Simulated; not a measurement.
# Charge state 0 of Cl_i (6-fold void) in YWClO4 (C2/m)

One charge state (0) of a self-interstitial in YWClO4 (C2/m), run in a cell of 56 host atoms with 1 Cl put in.

Program: an electronic-structure code. Level of theory: plane-wave PAW DFT, PBEsol and r2SCAN; relaxation and single points of a defect supercell. Results are calculated unless marked as measured.

## (1) The starting structure

The cell holds 57 atoms: 8 Y, 8 W, 9 Cl and 32 O. Its edges and angles: a = 9.953 Å, b = 10.405 Å, c = 12.530 Å, α = 50.4°, β = 75.5°, γ = 75.9°. It derives from YWClO4 (space group C2/m). Nearest the centre at fractional (0.383, 0.613, 0.876): Cl57 at 0.00 Å, O56 at 2.58 Å, Cl18 at 2.59 Å, Cl22 at 2.59 Å, O29 at 2.65 Å, O28 at 2.68 Å, O49 at 2.75 Å, W16 at 2.94 Å.

Coordinates:

```xyz
57
Lattice="-2.0590 7.2495 6.5019 8.1611 0.0000 6.4543 10.2201 7.2495 -0.0476" Properties=species:S:1:pos:R:3 pbc="T T T"
Y     7.1541    3.6247    2.4806
Y    12.2642    7.2495    2.4568
Y    10.2052    7.2495    8.9587
Y    15.3152   10.8742    8.9349
Y     1.0070    3.6247    3.9737
Y     6.1170    7.2495    3.9499
Y     4.0580    7.2495   10.4518
Y     9.1681   10.8742   10.4280
W     4.9354    3.6247    4.9435
W    10.0455    7.2495    4.9197
W     7.9865    7.2495   11.4216
W    13.0965   10.8742   11.3978
W     3.2257    3.6247    1.5107
W     8.3357    7.2495    1.4869
W     6.2767    7.2495    7.9888
W    11.3868   10.8742    7.9650
Cl    7.7050    3.6247    8.1773
Cl   12.8150    7.2495    8.1535
Cl    2.5949    7.2495    8.2011
Cl    7.7050   10.8742    8.1773
Cl    8.6172    3.6247    4.7313
Cl   13.7273    7.2495    4.7075
Cl    3.5072    7.2495    4.7551
Cl    8.6172   10.8742    4.7313
O     4.9336    3.6247    1.9818
O    10.0436    7.2495    1.9580
O     7.9847    7.2495    8.4599
O    13.0947   10.8742    8.4361
O     3.2275    3.6247    4.4725
O     8.3375    7.2495    4.4487
O     6.2785    7.2495   10.9506
O    11.3886   10.8742   10.9268
O     2.3377    2.2357    2.2216
O     7.4478    5.8605    2.1978
O     5.3888    5.8605    8.6997
O    10.4988    9.4852    8.6759
O     5.8234    5.0138    4.2326
O    10.9334    8.6385    4.2088
O     8.8744    8.6385   10.7107
O    13.9845   12.2633   10.6869
O     5.8234    2.2357    4.2326
O    10.9334    5.8605    4.2088
O     0.7133    5.8605    4.2564
O     5.8234    9.4852    4.2326
O    10.4988    5.0138    8.6759
O    15.6089    8.6385    8.6521
O     5.3888    8.6385    8.6997
O    10.4988   12.2633    8.6759
O     5.0524    3.6247    6.6967
O    10.1625    7.2495    6.6729
O    -0.0576    7.2495    6.7205
O     5.0524   10.8742    6.6967
O    11.2698    3.6247    6.2119
O    16.3798    7.2495    6.1881
O     6.1597    7.2495    6.2357
O    11.2698   10.8742    6.2119
Cl   13.1647    9.1285    6.4048
```

The host's dielectric constants go in as inputs: principal values (3.38, 3.65, 3.81) for the electrons alone, principal values (8.78, 8.84, 9.64) with the ions, computed on the host (DFPT, PBEsol).

The cell's shortest repeat is 10.0 Å.

The run is spin-polarised, with the moment locked to 1 μB.

## (2) Geometry, PBEsol

Each atom starts 0.05 Å or so off its site in a random direction. Forces are taken at one point at (¼, ¼, ¼). The electron count is odd, so at least one spin is unpaired; this run locks the moment at 1 μB.

File q0_M1.relax/input.yaml:

```yaml
crystal:
  lattice:
    - [-2.05898538, 7.24948739, 6.50188283]
    - [8.16109766, 0.0, 6.45428164]
    - [10.22008304, 7.24948739, -0.04760119]
  atoms:
    - { symbol: "Y", position: [0.05459901, 0.33261389, 0.44540099] }
    - { symbol: "Y", position: [0.05459901, 0.33261389, 0.94540099] }
    - { symbol: "Y", position: [0.55459901, 0.83261389, 0.44540099] }
    - { symbol: "Y", position: [0.55459901, 0.83261389, 0.94540099] }
    - { symbol: "Y", position: [0.44540099, 0.16738611, 0.05459901] }
    - { symbol: "Y", position: [0.44540099, 0.16738611, 0.55459901] }
    - { symbol: "Y", position: [0.94540099, 0.66738611, 0.05459901] }
    - { symbol: "Y", position: [0.94540099, 0.66738611, 0.55459901] }
    - { symbol: W, position: [0.31397809, 0.45100973, 0.18602191] }
    - { symbol: W, position: [0.31397809, 0.45100973, 0.68602191] }
    - { symbol: W, position: [0.81397809, 0.95100973, 0.18602191] }
    - { symbol: W, position: [0.81397809, 0.95100973, 0.68602191] }
    - { symbol: W, position: [0.18602191, 0.04899027, 0.31397809] }
    - { symbol: W, position: [0.18602191, 0.04899027, 0.81397809] }
    - { symbol: W, position: [0.68602191, 0.54899027, 0.31397809] }
    - { symbol: W, position: [0.68602191, 0.54899027, 0.81397809] }
    - { symbol: Cl, position: [0.37814622, 0.88691767, 0.12185378] }
    - { symbol: Cl, position: [0.37814622, 0.88691767, 0.62185378] }
    - { symbol: Cl, position: [0.87814622, 0.38691767, 0.12185378] }
    - { symbol: Cl, position: [0.87814622, 0.38691767, 0.62185378] }
    - { symbol: Cl, position: [0.12185378, 0.61308233, 0.37814622] }
    - { symbol: Cl, position: [0.12185378, 0.61308233, 0.87814622] }
    - { symbol: Cl, position: [0.62185378, 0.11308233, 0.37814622] }
    - { symbol: Cl, position: [0.62185378, 0.11308233, 0.87814622] }
    - { symbol: O, position: [0.13192193, 0.17686858, 0.36807807] }
    - { symbol: O, position: [0.13192193, 0.17686858, 0.86807807] }
    - { symbol: O, position: [0.63192193, 0.67686858, 0.36807807] }
    - { symbol: O, position: [0.63192193, 0.67686858, 0.86807807] }
    - { symbol: O, position: [0.36807807, 0.32313142, 0.13192193] }
    - { symbol: O, position: [0.36807807, 0.32313142, 0.63192193] }
    - { symbol: O, position: [0.86807807, 0.82313142, 0.13192193] }
    - { symbol: O, position: [0.86807807, 0.82313142, 0.63192193] }
    - { symbol: O, position: [0.17712709, 0.16674738, 0.13126949] }
    - { symbol: O, position: [0.17712709, 0.16674738, 0.63126949] }
    - { symbol: O, position: [0.67712709, 0.66674738, 0.13126949] }
    - { symbol: O, position: [0.67712709, 0.66674738, 0.63126949] }
    - { symbol: O, position: [0.32287291, 0.33325262, 0.36873051] }
    - { symbol: O, position: [0.32287291, 0.33325262, 0.86873051] }
    - { symbol: O, position: [0.82287291, 0.83325262, 0.36873051] }
    - { symbol: O, position: [0.82287291, 0.83325262, 0.86873051] }
    - { symbol: O, position: [0.13126949, 0.52485604, 0.17712709] }
    - { symbol: O, position: [0.13126949, 0.52485604, 0.67712709] }
    - { symbol: O, position: [0.63126949, 0.02485604, 0.17712709] }
    - { symbol: O, position: [0.63126949, 0.02485604, 0.67712709] }
    - { symbol: O, position: [0.36873051, 0.97514396, 0.32287291] }
    - { symbol: O, position: [0.36873051, 0.97514396, 0.82287291] }
    - { symbol: O, position: [0.86873051, 0.47514396, 0.32287291] }
    - { symbol: O, position: [0.86873051, 0.47514396, 0.82287291] }
    - { symbol: O, position: [0.41610313, 0.61900299, 0.08389687] }
    - { symbol: O, position: [0.41610313, 0.61900299, 0.58389687] }
    - { symbol: O, position: [0.91610313, 0.11900299, 0.08389687] }
    - { symbol: O, position: [0.91610313, 0.11900299, 0.58389687] }
    - { symbol: O, position: [0.08389687, 0.88099701, 0.41610313] }
    - { symbol: O, position: [0.08389687, 0.88099701, 0.91610313] }
    - { symbol: O, position: [0.58389687, 0.38099701, 0.41610313] }
    - { symbol: O, position: [0.58389687, 0.38099701, 0.91610313] }
  supercell: [1, 1, 1]
  defects:
    - { interstitial: { symbol: Cl, position: [0.383192, 0.61277, 0.876004] } }
basis:
  ecutwfc: 420
  xc_grid: 2
hamiltonian:
  xc: pbesol
  pseudopotentials: { kind: paw, paw: { folder: soft_1 }, xc_functional: pbe }
kpoints:
  mp_grid: { grid: [1, 1, 1], shift: [0.25, 0.25, 0.25] }
magnetization:
  spin_polarized: true
  initial_magnetization: 1
  spin_locking: { lock_magnetization: hard }
scf:
  occupations: { method: fixed }
  max_iter: 80
output:
  forces: true
  charged_corrections:
    epsilon: [[3.76, 0.0, 0.07], [0.0, 3.38, 0.0], [0.07, 0.0, 3.7]]
    static_epsilon: [[9.63, 0.0, -0.08], [0.0, 8.78, 0.0], [-0.08, 0.0, 8.85]]
relax:
  f_tol: 0.02
  max_steps: 80
  random_displacement: { amplitude: 0.05, seed: 666 }
checkpoint:
  write: "../q0_M1.relax.run"
  compress: false
  write_wavefunctions: true
  write_every: 100000
```

Launch:

```
> dft run input.yaml --threads 4 --pin off --max-ram 7536MiB --backend cpu --events-out ev --progress --plain --runs-dir out
```

Numbers of over 12 decimals in the logs are rounded to 6 here.

What it wrote:

```text
[... repeated set-up lines and file paths are left out, and long positions are rounded to six places ...]
Engine: dft, aarch64-unknown-linux-gnu
Pseudopotentials: kind: paw
Pseudopotential: Y, paw, valence charge 11, recommended cutoff 420 eV (normal), soft_1/Y.paw
Pseudopotential: W, paw, valence charge 14, recommended cutoff 420 eV (normal), soft_1/W.paw
Pseudopotential: Cl, paw, valence charge 7, recommended cutoff 420 eV (normal), soft_1/Cl.paw
Pseudopotential: O, paw, valence charge 6, recommended cutoff 420 eV (normal), soft_1/O.paw
Functional definition: PBEsol
  exchange = pbesol_x
  correlation = pbesol_c
Crystal: 57 atoms, lattice volume = 962.033 Å³
Basis set: ecut = 420 eV, 18833 PW (Γ), exchange–correlation on 144×144×180 points (8 copies of the dense FFT grid, shifted against one another)
Bands: 285, of which v1, the nominal top of the filled ones, is band 228 counted from 1 (227 counted from 0)
Symmetry: 1 space group operations
k-points: 1
Non-local potential: Y, projectors of the file, l = 0: 3, l = 1: 2, l = 2: 2, l = 3: 1
Non-local potential: W, projectors of the file, l = 0: 3, l = 1: 2, l = 2: 2, l = 3: 1
Non-local potential: Cl, projectors of the file, l = 0: 2, l = 1: 2, l = 2: 1
Non-local potential: O, projectors of the file, l = 0: 2, l = 1: 2, l = 2: 1
PAW form: soft (Blöchl's): semilocal exchange-correlation on the pseudo side does not see the compensation charge
PAW frozen core: Y, regenerated for the run's functional, and the local potential with it (the file was generated under x = pbe(κ = 0.804, μ = 0.219515), c = pbe(β = 0.066725))
PAW frozen core: W, regenerated for the run's functional, and the local potential with it (the file was generated under x = pbe(κ = 0.804, μ = 0.219515), c = pbe(β = 0.066725))
PAW frozen core: Cl, regenerated for the run's functional, and the local potential with it (the file was generated under x = pbe(κ = 0.804, μ = 0.219515), c = pbe(β = 0.066725))
PAW frozen core: O, regenerated for the run's functional, and the local potential with it (the file was generated under x = pbe(κ = 0.804, μ = 0.219515), c = pbe(β = 0.066725))
PAW one-centre angular grid: Y, 590 points (default); XC on 64 Gauss nodes
PAW one-centre angular grid: W, 590 points (default); XC on 64 Gauss nodes
PAW one-centre angular grid: Cl, 110 points (default); XC on 64 Gauss nodes
PAW one-centre angular grid: O, 110 points (default); XC on 64 Gauss nodes
Initial density: superposition of atomic densities (chi_scale 0.1, normalization cell, long waves kept (reshape's long-wave potential 0.14 eV rms))
Starting moments: Σ|m| = 1 μB on 57 of 57 sites
Initial wavefunctions: pseudopotential atomic-orbital guess
Functional: x = pbesol(κ = 0.804, μ = 0.123457), c = pbesol(β = 0.046)
SCF iter   1: F=—  HF=-140005.621906 eV  |F-HF|=—  |Δ(HF+E_count)|=         —  Δρ=3.95e-2 (↑3.80e-2 ↓3.95e-2)  dr2=1.18e2  dr2_m=2.38e-1  M=1.000 μB ∫|m|=1.070 μB  β_m=0.30  ethr=3.10e-3  ⟨swp⟩=5.0  Hψ=1671  notcnv=0  defer=106
preconditioner: auto → Resta (q_TF=auto, 2.408 Å⁻¹)  ε∞=4.7  [insulator: Δε(μ)=0.258 eV  Ē_g=11.261 eV  n_scr=224 (ndim 8)  ℏωp=21.6 eV  f_vac=0.054  ε∞_Penn≈4.7]
spin=Collinear: Resta preconditioning applied to the charge; magnetization (m = ρ↑ − ρ↓) channel mixes plain (no charge-response kernel on spin).
SCF iter   2: F=—  HF=-139985.982425 eV  |F-HF|=—  |Δ(HF+E_count)|=    1.96e1  Δρ=2.11e-2 (↑2.03e-2 ↓2.11e-2)  dr2=3.37e1  dr2_m=1.23e-1  M=1.000 μB ∫|m|=1.071 μB  β_m=0.43  ethr=3.10e-3  ⟨swp⟩=3.0  Hψ=950  notcnv=0  defer=107
SCF iter   3: F=—  HF=-139978.551055 eV  |F-HF|=—  |Δ(HF+E_count)|=    7.43e0  Δρ=8.58e-3 (↑8.41e-3 ↓8.58e-3)  dr2=4.03e0  dr2_m=2.13e-2  M=1.000 μB ∫|m|=1.076 μB  β_m=0.54  ethr=3.10e-3  ⟨swp⟩=3.0  Hψ=878  notcnv=0  defer=104
SCF iter   4: F=—  HF=-139977.676192 eV  |F-HF|=—  |Δ(HF+E_count)|=   8.75e-1  Δρ=3.13e-3 (↑3.10e-3 ↓3.13e-3)  dr2=5.92e-1  dr2_m=1.10e-3  M=1.000 μB ∫|m|=1.083 μB  β_m=0.65  ethr=8.85e-4  ⟨swp⟩=2.0  Hψ=719  notcnv=0  defer=110
SCF iter   5: F=—  HF=-139977.676756 eV  |F-HF|=—  |Δ(HF+E_count)|=   5.64e-4  Δρ=2.49e-3 (↑2.43e-3 ↓2.49e-3)  dr2=2.38e-1  dr2_m=3.75e-4  M=1.000 μB ∫|m|=1.087 μB  β_m=0.58  ethr=1.30e-4  ⟨swp⟩=3.0  Hψ=903  notcnv=0  defer=111
SCF iter   6: F=—  HF=-139977.666048 eV  |F-HF|=—  |Δ(HF+E_count)|=   1.07e-2  Δρ=7.57e-4 (↑7.50e-4 ↓7.57e-4)  dr2=2.52e-2  dr2_m=6.51e-5  M=1.000 μB ∫|m|=1.087 μB  β_m=0.76  ethr=5.24e-5  ⟨swp⟩=2.0  Hψ=748  notcnv=0  defer=111
SCF iter   7: F=—  HF=-139977.690993 eV  |F-HF|=—  |Δ(HF+E_count)|=   2.49e-2  Δρ=5.30e-4 (↑4.96e-4 ↓5.30e-4)  dr2=1.09e-2  dr2_m=5.03e-5  M=1.000 μB ∫|m|=1.085 μB  β_m=0.66  ethr=5.54e-6  ⟨swp⟩=2.0  Hψ=755  notcnv=0  defer=111
SCF iter   8: F=—  HF=-139977.692577 eV  |F-HF|=—  |Δ(HF+E_count)|=   1.58e-3  Δρ=1.74e-4 (↑1.70e-4 ↓1.74e-4)  dr2=1.29e-3  dr2_m=5.23e-6  M=1.000 μB ∫|m|=1.085 μB  β_m=0.73  ethr=2.39e-6  ⟨swp⟩=2.0  Hψ=753  notcnv=0  defer=111
SCF iter   9: F=—  HF=-139977.695222 eV  |F-HF|=—  |Δ(HF+E_count)|=   2.64e-3  Δρ=6.86e-5 (↑6.57e-5 ↓6.86e-5)  dr2=2.15e-4  dr2_m=4.49e-7  M=1.000 μB ∫|m|=1.084 μB  β_m=0.75  ethr=2.84e-7  ⟨swp⟩=2.0  Hψ=843  notcnv=0  defer=110
SCF iter  10: F=—  HF=-139977.695521 eV  |F-HF|=—  |Δ(HF+E_count)|=   2.99e-4  Δρ=6.51e-5 (↑6.03e-5 ↓6.51e-5)  dr2=1.52e-4  dr2_m=7.60e-7  M=1.000 μB ∫|m|=1.084 μB  β_m=0.63  ethr=4.73e-8  ⟨swp⟩=2.0  Hψ=795  notcnv=0  defer=111
SCF iter  11: F=—  HF=-139977.695563 eV  |F-HF|=—  |Δ(HF+E_count)|=   4.21e-5  Δρ=1.91e-5 (↑1.87e-5 ↓1.91e-5)  dr2=1.66e-5  dr2_m=4.80e-8  M=1.000 μB ∫|m|=1.084 μB  β_m=0.64  ethr=3.35e-8  ⟨swp⟩=2.0  Hψ=773  notcnv=0  defer=111
SCF iter  12: F=-139977.695584 eV  HF=-139977.695580 eV  |F-HF|=4.18e-6  |Δ(HF+E_count)|=   1.76e-5  Δρ=1.09e-5 (↑1.06e-5 ↓1.09e-5)  dr2=5.04e-6  dr2_m=2.48e-8  M=1.000 μB ∫|m|=1.084 μB  ethr=2.20e-9  ⟨swp⟩=3.0  Hψ=1360  notcnv=0
SCF 1 converged in 12 iterations: F = -139977.695584 eV  dr2 = 5.04e-6
  greatest PAW one-centre occupation: 1.000 electrons in one spin orbital (limit 2), on the W atom at site 10 (counted from 0), in its partial waves of l = 0
relax step   1: F+E_penalty+E_count = -139977.69558446 eV  Δ(F+E_penalty+E_count) = +0.000e0 eV  max|allowed force component| = 4.025e0 eV/Å  Δτ_max = 0.0000 Å  (12 SCF iters, dr2 threshold 1.00e-5 eV, accepted)
[... the SCF cycles and remarks between the steps are left out from here to the last step ...]
relax step   2: F+E_penalty+E_count = -139979.74326718 eV  Δ(F+E_penalty+E_count) = -2.048e0 eV  max|allowed force component| = 5.855e-1 eV/Å  Δτ_max = 0.1945 Å  (7 SCF iters, dr2 threshold 1.00e-4 eV, accepted)
relax step   3: F+E_penalty+E_count = -139980.06464700 eV  Δ(F+E_penalty+E_count) = -3.214e-1 eV  max|allowed force component| = 4.284e-1 eV/Å  Δτ_max = 0.1947 Å  (8 SCF iters, dr2 threshold 2.14e-5 eV, accepted)
relax step   4: F+E_penalty+E_count = -139980.19953157 eV  Δ(F+E_penalty+E_count) = -1.349e-1 eV  max|allowed force component| = 2.065e-1 eV/Å  Δτ_max = 0.2000 Å  (8 SCF iters, dr2 threshold 1.15e-5 eV, accepted)
relax step   5: F+E_penalty+E_count = -139980.22023199 eV  Δ(F+E_penalty+E_count) = -2.070e-2 eV  max|allowed force component| = 1.709e-1 eV/Å  Δτ_max = 0.0735 Å  (6 SCF iters, dr2 threshold 9.90e-6 eV, accepted)
relax step   6: F+E_penalty+E_count = -139980.22898692 eV  Δ(F+E_penalty+E_count) = -8.755e-3 eV  max|allowed force component| = 6.774e-2 eV/Å  Δτ_max = 0.0331 Å  (6 SCF iters, dr2 threshold 6.79e-6 eV, accepted)
relax step   7: F+E_penalty+E_count = -139980.23149651 eV  Δ(F+E_penalty+E_count) = -2.510e-3 eV  max|allowed force component| = 2.716e-2 eV/Å  Δτ_max = 0.0170 Å  (7 SCF iters, dr2 threshold 7.21e-7 eV, accepted)
SCF iter   1: F=—  HF=-139980.231765 eV  |F-HF|=—  |Δ(HF+E_count)|=         —  Δρ=2.81e-4 (↑2.41e-4 ↓2.81e-4)  dr2=1.89e-3  dr2_m=7.25e-5  M=1.000 μB ∫|m|=1.086 μB  β_m=0.30  ethr=3.49e-6  ⟨swp⟩=5.0  Hψ=1180  notcnv=0  defer=111
SCF iter   2: F=—  HF=-139980.231577 eV  |F-HF|=—  |Δ(HF+E_count)|=   1.88e-4  Δρ=1.92e-4 (↑1.67e-4 ↓1.92e-4)  dr2=7.48e-4  dr2_m=3.96e-5  M=1.000 μB ∫|m|=1.086 μB  β_m=0.52  ethr=4.16e-7  ⟨swp⟩=1.5  Hψ=609  notcnv=0  defer=110
SCF iter   3: F=—  HF=-139980.231507 eV  |F-HF|=—  |Δ(HF+E_count)|=   6.95e-5  Δρ=8.57e-5 (↑7.61e-5 ↓8.57e-5)  dr2=2.13e-4  dr2_m=5.94e-6  M=1.000 μB ∫|m|=1.086 μB  β_m=0.51  ethr=1.64e-7  ⟨swp⟩=2.0  Hψ=811  notcnv=0  defer=106
SCF iter   4: F=—  HF=-139980.231489 eV  |F-HF|=—  |Δ(HF+E_count)|=   1.80e-5  Δρ=1.80e-5 (↑1.80e-5 ↓1.70e-5)  dr2=8.20e-6  dr2_m=1.45e-7  M=1.000 μB ∫|m|=1.086 μB  β_m=0.66  ethr=4.68e-8  ⟨swp⟩=2.0  Hψ=731  notcnv=0  defer=106
SCF iter   5: F=—  HF=-139980.232506 eV  |F-HF|=—  |Δ(HF+E_count)|=   1.02e-3  Δρ=1.17e-5 (↑1.10e-5 ↓1.17e-5)  dr2=4.72e-6  dr2_m=1.20e-8  M=1.000 μB ∫|m|=1.086 μB  β_m=0.59  ethr=1.80e-9  ⟨swp⟩=2.0  Hψ=826  notcnv=0  defer=106
SCF iter   6: F=—  HF=-139980.232506 eV  |F-HF|=—  |Δ(HF+E_count)|=   1.97e-7  Δρ=2.70e-6 (↑2.70e-6 ↓2.66e-6)  dr2=2.60e-7  dr2_m=1.48e-9  M=1.000 μB ∫|m|=1.086 μB  β_m=0.70  ethr=1.04e-9  ⟨swp⟩=2.0  Hψ=771  notcnv=0  defer=106
SCF iter   7: F=-139980.232506 eV  HF=-139980.232506 eV  |F-HF|=1.90e-8  |Δ(HF+E_count)|=   1.80e-7  Δρ=1.32e-6 (↑1.28e-6 ↓1.32e-6)  dr2=7.19e-8  dr2_m=3.70e-10  M=1.000 μB ∫|m|=1.086 μB  ethr=2.20e-11  ⟨swp⟩=4.0  Hψ=1469  notcnv=0
SCF 8 converged in 7 iterations: F = -139980.232506 eV  dr2 = 7.19e-8
relax step   8: F+E_penalty+E_count = -139980.23250594 eV  Δ(F+E_penalty+E_count) = -1.009e-3 eV  max|allowed force component| = 1.453e-2 eV/Å  Δτ_max = 0.0121 Å  (7 SCF iters, accepted)
NSCF: frozen V_eff on 1 k-points
the band table was solved once a step of the walk had ended and its energy, with any forces and stress, was formed, with the checks that follow a solve (2615 applications of the Hamiltonian). They found nothing against the state; [...]
SCF converged after 7 iterations
Stability checked in part: among states of this total moment the steps that led to this state did not find it unstable. No probe was made; neither looks for a lower state of another moment (fixed_total_moment; see scf.lower_state_search)
Magnetization: 1.0000 μB (228.0000 up, 227.0000 down)
Absolute magnetization: 1.0871 μB (∫|ρ↑−ρ↓|, with the PAW one-centre terms)
Spin contamination: 0.0019 ħ² per cell (⟨S²⟩ above its minimum at these occupations)
Per-site moments (μB) at R_I (Å): [(-3.052371036202011e-5, 0.935311), (-7.893909399079652e-5, 0.935324), (-0.000680768, 0.925531), [... 54 left out ...]
Free energy (F): -139980.232506 eV
Harris-Foulkes:  -139980.232506 eV  (|F-HF|=1.90e-8)
Internal energy: -139980.232506 eV  (E = F + TS)
E sigma→0 (E₀):  -139980.232506 eV
Fermi energy:    5.621906 (↑ 5.621906, ↓ 5.405366) eV
--- Per-component energies (eV) ---
  E_band       = -4223.489393
  E_kinetic    = 12602.814974
  E_local      = -34684.953849  (includes V_loc(G=0)·N_el)
  E_nonlocal   = 2011.583082
  E_hartree    = 13143.754462
  E_xc         = -6742.831102
  E_vxc        = -7403.045733  (∫ρ·V_xc dr)
  E_paw        = -100511.551644  (= ΣΔE_a)
  E_vpaw       = -3037.422303  (= ΣTr[D̂ρ^β])
  E_aug_tail   = 0.027328  (compensation charges beyond the density's cutoff)
  E_ewald      = -25803.875908
  E_core_change = 4.800152  (= ΣΔE_core)
  E_smearing   = -0.000000  (= −TS)
  E_closure    = -0.000000  (closes the sum)
  Σ components = -139980.232506   (vs F -139980.232506, Δ=0.00e0)
--- Forces (eV/Å), atoms counted from 1 ---
  atom   1  Y     -0.00407243     0.00017932     0.00101465
  atom   2  Y     -0.01091780    -0.00459438    -0.00393934
  [... 6 atoms left out ...]
  atom   9  W     -0.00179549     0.01453054     0.00263659
  [... 6 atoms left out ...]
  atom  16  W     -0.00585250     0.00728763    -0.00832346
  [... 1 atom left out ...]
  atom  18  Cl    -0.00119471     0.00293902    -0.00055454
  [... 3 atoms left out ...]
  atom  22  Cl     0.00212022     0.00174004    -0.00449274
  [... 5 atoms left out ...]
  atom  28  O      0.00354108    -0.00748207    -0.01058105
  atom  29  O     -0.00193777     0.00477592     0.00029164
  [... 8 atoms left out ...]
  atom  38  O     -0.00934328    -0.00289670     0.01118418
  [... 10 atoms left out ...]
  atom  49  O      0.00101210     0.00345035    -0.00489314
  [... 6 atoms left out ...]
  atom  56  O      0.00246348     0.00385514     0.00699394
  atom  57  Cl     0.00032399     0.00434086     0.00578321
  max |Σ_I F_I| component: 5.43e-5 eV/Å
--- Band table (eV) ---
  k-point 0 ↑: bands = ["-68.8935", "-68.8396", "-68.8369", "-68.8298", [... 277 left out ...] "12.0553", "12.0957", "12.1280", "12.1811"]
  k-point 0 ↓: bands = ["-68.8935", "-68.8397", "-68.8370", "-68.8297", [... 277 left out ...] "12.0612", "12.1055", "12.1348", "12.1847"]
--- Relaxed structure (8 steps of the walk, 8 accepted, 0 SCFs on fresh bases) ---
  F+E_penalty+E_count = -139980.23250594 eV   max|allowed force component| = 1.453e-2 eV/Å
  atoms:
    - { symbol: Y, position: [0.054231, 0.332203, 0.446906] }
    - { symbol: Y, position: [0.048061, 0.332785, 0.945527] }
    [... 6 atoms left out ...]
    - { symbol: W, position: [0.316275, 0.449450, 0.188569] }
    [... 6 atoms left out ...]
    - { symbol: W, position: [0.681617, 0.548340, 0.820358] }
    [... 1 atom left out ...]
    - { symbol: Cl, position: [0.347703, 0.912301, 0.597562] }
    [... 3 atoms left out ...]
    - { symbol: Cl, position: [0.091067, 0.628777, 0.862496] }
    [... 5 atoms left out ...]
    - { symbol: O, position: [0.662867, 0.665448, 0.883110] }
    - { symbol: O, position: [0.370468, 0.319302, 0.136548] }
    [... 8 atoms left out ...]
    - { symbol: O, position: [0.320950, 0.336582, 0.869461] }
    [... 10 atoms left out ...]
    - { symbol: O, position: [0.423198, 0.612428, 0.092600] }
    [... 6 atoms left out ...]
    - { symbol: O, position: [0.603126, 0.358841, 0.936416] }
    - { symbol: Cl, position: [0.408172, 0.642341, 0.829873] }
```

The job ended after 3.9 min (4 threads of Arm Neoverse V1, shared host; peak memory 3.1 GiB; 15 min of CPU time).

(Continued in part 2 of 3.)

[Logs are printed without paths, hosts, clocks, repeated set-up lines and the standing remarks that a program may print on its own settings, such as how far it seeks lower states.]

[Hosts, paths, dates, database ids (printed as entryN), source tags and the programs' standing remarks are cut or masked in the printed files.]

[A defect's name tells the site on which it was built; relaxed atoms can leave that site.]

[For some hosts the program warned that the k-mesh of the response run may be too coarse for force constants and the static dielectric constant; such warnings are not shown here.]
